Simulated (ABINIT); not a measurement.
# A GW chain in ABINIT: SiC (F-43m)

Aim: the G0W0 gap of SiC (F-43m) on LDA, step by step.

Program: ABINIT 10.8.3. Level of theory: LDA and many-body steps on it, plane waves. Results are calculated unless marked as measured.

**Experimental background.**

- Gap 2.4 eV: Tauc optical (indirect) gap of annealed polycrystalline 3C-SiC; UV-VIS spectroscopic ellipsometry, Tauc analysis; film (CVD ultrathin polycrystalline film, annealed, about 5 nm grains) (“On-Demand CMOS-Compatible Fabrication of Ultrathin Self-Aligned SiC Nanowire Arrays”, 2018, pmc:6267454).

- Gap 2.39 eV: band gap at cryogenic temperature; bulk crystal (literature value) (quoted in “Silicon carbide diodes for neutron detection”, 2020, arxiv:2009.14696).

This is a report of a sequence of runs, with most program output left out.

**1. Starting point**

The structure is cubic, space group F-43m (No. 216). Conventional cell: a = 4.358 Å, b = 4.358 Å, c = 4.358 Å, α = 90.00°, β = 90.00°, γ = 90.00°. Nearest to Si lie 4 C at 1.89 Å. Nearest to C lie 4 Si at 1.89 Å. Farther neighbours are not listed.

The cell and positions come from the Crystallography Open Database and are kept as given unless a step says otherwise.

**2. Ground state**

This step: ABINIT 10.8.3; DFT, LDA, plane waves, norm-conserving pseudopotentials.

The ground-state density comes first.

File run.abi:

```
acell 3*1.0 Angstrom
rprim 
  -0.000000000000 2.179000000000 2.179000000000
  2.179000000000 -0.000000000000 2.179000000000
  2.179000000000 2.179000000000 -0.000000000000
ntypat 2
znucl 14 6
natom 2
typat 1 2
xred 
  0.000000000000 0.000000000000 0.000000000000
  0.250000000000 0.250000000000 0.250000000000
pp_dirpath "pseudos"
pseudos "Si.upf, C.upf"
ecut 37
ngkpt 8 8 8
nshiftk 1
shiftk 0 0 0
kptopt 1
chksymbreak 0
nband 9
occopt 1
tolvrs 1e-10
nstep 60
prtwf 0
indata_prefix "in"
outdata_prefix "out"
tmpdata_prefix "tmp"
```

Launch:

```
OMP_NUM_THREADS=1 mpirun -n 4 abinit run.abi > log
```

Elapsed: 4 s, on 4 MPI ranks of Arm Neoverse V1, shared host; peak memory 0.25 GiB; 15 s of CPU time.

This step gave:

- total energy: -280.7229 eV
- gap: 1.327 eV
- k of the valence top: 0, 0, 0
- k of the conduction bottom: 0.5, 0.5, 0
- least direct gap: 4.526 eV
- pressure: -5.208 GPa

The gap is indirect, with the least direct gap 3.20 eV higher.

The cutoff was set for levels, not for stress, so the pressure can be off by some GPa.

**3. Bands along the symmetry lines**

Levels along a band path, at the cheap level, show where the edges lie and whether the meshes to come will hold them.

File run.abi:

```
acell 3*1.0 Angstrom
rprim 
  -0.000000000000 2.179000000000 2.179000000000
  2.179000000000 -0.000000000000 2.179000000000
  2.179000000000 2.179000000000 -0.000000000000
ntypat 2
znucl 14 6
natom 2
typat 1 2
xred 
  0.000000000000 0.000000000000 0.000000000000
  0.250000000000 0.250000000000 0.250000000000
pp_dirpath "pseudos"
pseudos "Si.upf, C.upf"
ecut 37
iscf -2
irdden 1
kptopt 0
nkpt 50
kpt 
  0.00000000 0.00000000 0.00000000
  -0.06250000 -0.06250000 0.00000000
  -0.12500000 -0.12500000 0.00000000
  -0.18750000 -0.18750000 0.00000000
  -0.25000000 -0.25000000 0.00000000
  -0.31250000 -0.31250000 0.00000000
  -0.37500000 -0.37500000 0.00000000
  -0.43750000 -0.43750000 0.00000000
  -0.50000000 -0.50000000 0.00000000
  -0.48437500 -0.48437500 0.03125000
  -0.46875000 -0.46875000 0.06250000
  -0.45312500 -0.45312500 0.09375000
  -0.43750000 -0.43750000 0.12500000
  -0.42187500 -0.42187500 0.15625000
  -0.40625000 -0.40625000 0.18750000
  -0.39062500 -0.39062500 0.21875000
  -0.37500000 -0.37500000 0.25000000
  -0.37500000 0.00000000 0.37500000
  -0.32812500 0.00000000 0.32812500
  -0.28125000 0.00000000 0.28125000
  -0.23437500 0.00000000 0.23437500
  -0.18750000 0.00000000 0.18750000
  -0.14062500 0.00000000 0.14062500
  -0.09375000 0.00000000 0.09375000
  -0.04687500 0.00000000 0.04687500
  0.00000000 0.00000000 0.00000000
  0.00000000 0.00000000 0.06250000
  0.00000000 0.00000000 0.12500000
  0.00000000 0.00000000 0.18750000
  0.00000000 0.00000000 0.25000000
  0.00000000 0.00000000 0.31250000
  0.00000000 0.00000000 0.37500000
  0.00000000 0.00000000 0.43750000
  0.00000000 0.00000000 0.50000000
  -0.06250000 -0.03125000 0.46875000
  -0.12500000 -0.06250000 0.43750000
  -0.18750000 -0.09375000 0.40625000
  -0.25000000 -0.12500000 0.37500000
  -0.31250000 -0.15625000 0.34375000
  -0.37500000 -0.18750000 0.31250000
  -0.43750000 -0.21875000 0.28125000
  -0.50000000 -0.25000000 0.25000000
  -0.50000000 -0.28125000 0.21875000
  -0.50000000 -0.31250000 0.18750000
  -0.50000000 -0.34375000 0.15625000
  -0.50000000 -0.37500000 0.12500000
  -0.50000000 -0.40625000 0.09375000
  -0.50000000 -0.43750000 0.06250000
  -0.50000000 -0.46875000 0.03125000
  -0.50000000 -0.50000000 0.00000000
istwfk *1
nband 14
nbdbuf 5
tolwfr 1e-07
nstep 50
prtwf 0
prtvol 0
indata_prefix "in"
outdata_prefix "out"
tmpdata_prefix "tmp"
```

The job ended after 4 s (4 MPI ranks; peak memory 0.24 GiB).

Numbers from this step:

- gap: 1.327 eV
- k of the valence top: 0, 0, 0
- k of the conduction bottom: -0.5, -0.5, 0
- least direct gap: 4.526 eV

The gap is 1.327 eV, as in the run before at this level.

The electronic bands at the labelled points (eV, zero at the top of the highest filled band; v1 is the highest filled band, c1 the lowest empty one):

```tsv
point	v4	v3	v2	v1	c1	c2	c3	c4
Γ	-15.33	0.00	0.00	0.00	6.29	7.20	7.20	7.20
halfway	-13.72	-3.30	-1.94	-1.94	3.98	6.26	10.45	10.45
X	-10.22	-7.83	-3.20	-3.20	1.33	4.20	13.81	13.81
halfway	-10.17	-7.67	-4.25	-3.05	2.06	5.19	13.16	13.38
U	-10.22	-7.29	-5.57	-2.61	3.05	7.66	11.71	12.30
jump to K	-10.22	-7.29	-5.57	-2.61	3.05	7.66	11.71	12.30
halfway	-13.54	-4.44	-2.95	-0.54	6.68	7.79	8.15	8.94
Γ	-15.33	0.00	0.00	0.00	6.29	7.20	7.20	7.20
halfway	-14.12	-4.28	-0.61	-0.61	5.94	7.81	7.81	9.26
L	-11.71	-8.56	-1.06	-1.06	5.39	7.15	7.15	9.93
halfway	-11.05	-7.85	-3.72	-2.27	5.18	7.21	10.04	10.87
W	-9.98	-7.04	-5.02	-4.71	5.15	9.33	9.37	9.64
halfway	-10.11	-7.52	-4.09	-4.06	3.02	5.89	11.82	13.13
X	-10.22	-7.83	-3.20	-3.20	1.33	4.20	13.81	13.81
```

**4. Empty states on the mesh, 6×6×6 mesh, 537 bands**

The sums over transitions need many empty states on a uniform mesh; this step solves for them.

File run.abi:

```
acell 3*1.0 Angstrom
rprim 
  -0.000000000000 2.179000000000 2.179000000000
  2.179000000000 -0.000000000000 2.179000000000
  2.179000000000 2.179000000000 -0.000000000000
ntypat 2
znucl 14 6
natom 2
typat 1 2
xred 
  0.000000000000 0.000000000000 0.000000000000
  0.250000000000 0.250000000000 0.250000000000
pp_dirpath "pseudos"
pseudos "Si.upf, C.upf"
ecut 37
ngkpt 6 6 6
nshiftk 1
shiftk 0 0 0
kptopt 1
chksymbreak 0
irdden 1
istwfk *1
nband 537
prtvol 0
optdriver 6
gwr_task "HDIAGO"
paral_kgb 0
occopt 1
indata_prefix "in"
outdata_prefix "out"
tmpdata_prefix "tmp"
```

Elapsed: 16 s, on 4 MPI ranks; peak memory 0.77 GiB.

Numbers from this step:

```
gap                                                           : 1.327 eV
k of the valence top                                          : 0, 0, 0
k of the conduction bottom                                    : 0.5, 0.5, 0
least direct gap                                              : 4.526 eV
k points computed                                             : 16
lowest point of the top converged band, above the valence top : 453.3010 eV
```

On this mesh the gap is 1.327 eV.

**5. Screening, 6×6×6 mesh, 529 bands, screening to 598.7 eV**

The RPA dielectric matrix is built and inverted for each q.

This step: RPA screening on LDA, plane waves, norm-conserving pseudopotentials.

Changes to run.abi since step 4:

```diff
@@ -20,10 +20,11 @@
 chksymbreak 0
-irdden 1
 istwfk *1
-nband 537
-prtvol 0
-optdriver 6
-gwr_task "HDIAGO"
-paral_kgb 0
 occopt 1
+irdwfk 1
+optdriver 3
+nband 529
+ecuteps 22
+inclvkb 2
+awtr 1
+symchi 1
 indata_prefix "in"
```

It took 19 min on 4 MPI ranks; peak memory 4 GiB; 75 min of CPU time.

Numbers from this step:

| Quantity | Value |
| --- | --- |
| ε∞ with local fields, on this mesh, along the program's q direction | 7.194 |
| the same without local fields | 7.857 |
| plasma frequency | 23.09 eV |
| plane waves in the screening matrix | 701 |

Local fields lower ε∞ by 8 %.

**6. Self-energy, 6×6×6 mesh, 529 bands, screening to 598.7 eV**

The self-energy is evaluated for the states that the input lists, and the levels follow from it, in one-shot runs by the linearised quasiparticle equation.

This step: G0W0 on LDA, plane waves, norm-conserving pseudopotentials.

Changes to run.abi since step 5:

```diff
@@ -23,8 +23,19 @@
 irdwfk 1
-optdriver 3
+optdriver 4
 nband 529
+gwcalctyp 0
+ecutsigx 37
+symsigma 1
+nkptgw 3
+kptgw 
+  0.0000000000 0.0000000000 0.0000000000
+  0.5000000000 0.5000000000 0.0000000000
+  0.5000000000 0.0000000000 0.0000000000
+bdgw 
+  2 8
+  3 6
+  3 7
 ecuteps 22
-inclvkb 2
-awtr 1
-symchi 1
+irdscr 1
+ppmodel 1
 indata_prefix "in"
```

The job ended after 19 min (4 MPI ranks; peak memory 5 GiB; 77 min of CPU time).

Numbers from this step:

```
G0W0 gap on the points computed              : 2.325 eV
starting gap on the mesh                     : 1.327 eV
k of the valence top                         : 0, 0, 0
k of the conduction bottom                   : 0.5, 0.5, 0
Z at the valence top                         : 0.79
Z at the conduction bottom                   : 0.819
least direct G0W0 gap on the computed points : 5.737 eV
```

The gap on the mesh goes from 1.33 eV to 2.33 eV, a correction of +1.00 eV.

Limits: finite bands, cutoff and mesh. v1 is the top filled band, c1 the lowest empty one. Levels before and after the correction, in eV, zero at the valence-band top of each column:

```tsv
	conduction bottom	valence top
Kohn-Sham	1.33	0.00
G0W0	2.33	0.00
```

```tsv
	level	energy (eV)
Kohn-Sham	Γ v3-v1	0.000
Kohn-Sham	Γ c1	6.285
Kohn-Sham	Γ c2-c4	7.203
Kohn-Sham	(0.5 0.5 0) v2-v1	-3.199
Kohn-Sham	(0.5 0.5 0) c1	1.327
Kohn-Sham	(0.5 0.5 0) c2	4.200
G0W0	Γ v3-v1	0.000
G0W0	Γ c1	7.258
G0W0	Γ c2-c4	8.261
G0W0	(0.5 0.5 0) v2-v1	-3.412
G0W0	(0.5 0.5 0) c1	2.325
G0W0	(0.5 0.5 0) c2	5.362
```

**7. Where the time went**

Times are wall times on 4 MPI ranks of Arm Neoverse V1, shared host. The host was busy with other work, so they are no guide to cost.

```tsv
step	time	share	memory (GiB)
ground state	4 s	0 %	0.25
bands along the symmetry lines	4 s	0 %	0.24
empty states on the mesh	16 s	1 %	0.77
screening	19 min	49 %	4.0
self-energy	19 min	50 %	5.0
```

**8. What came out**

| Quantity | Value |
| --- | --- |
| LDA gap | 1.33 eV, indirect |
| G0W0 gap on the mesh | 2.33 eV |
| GW settings | 6×6×6 mesh, 529 bands, screening to 598.7 eV, Godby-Needs plasmon pole |
| known limits | not at the basis limit |

**Reading.** G0W0 moves the gap on the mesh from 1.33 eV to 2.33 eV (+1.00 eV), with Z of 0.79 and 0.82 at the edges. Local fields lower the RPA ε∞ on this mesh from 7.86 to 7.19. Only 3 of the mesh's irreducible points were corrected, so a valley elsewhere could overtake. Against experiment, by G0W0@LDA: the gap of 2.32 eV lies −0.08 eV from the measured 2.4 eV (indirect, 2018); the gap of 2.32 eV lies −0.07 eV from the measured 2.39 eV (kind not stated, quoted 2020). The calculation has static nuclei and no excitons; a measured gap holds zero-point and thermal motion, which mostly lowers it. Bands and cutoff are finite, so the gap is not at the basis limit. The miss can reach some tenths of an eV and take either sign; the mesh is an error of its own. In the G0W0 run levels were corrected at 3 k points alone, so a gap called «on the mesh» is the least over those, and an edge elsewhere would be missed.

[Paths, hosts, dates, memory and timing lines, banners, echoed tables and standing remarks are left out of the program output.]

[Logs are printed without paths, hosts, clocks, repeated set-up lines and the standing remarks that a program may print on its own settings, such as how far it seeks lower states.]

[Runs of the session that timed out or met a known fault of the program may be left out.]

[Hosts, paths, dates, database ids (printed as entryN), source tags and the programs' standing remarks are cut or masked in the printed files.]

[G0W0 gaps are taken among the corrected bands and points alone; a level outside them can change the order at an edge.]

[Where the unnamed code stands beside ABINIT at settings called matched, ABINIT's density can come from a denser mesh and the files from another edition; pairs whose starting gaps differed by over 0.03 eV were left out, so agreement reads better than it is.]
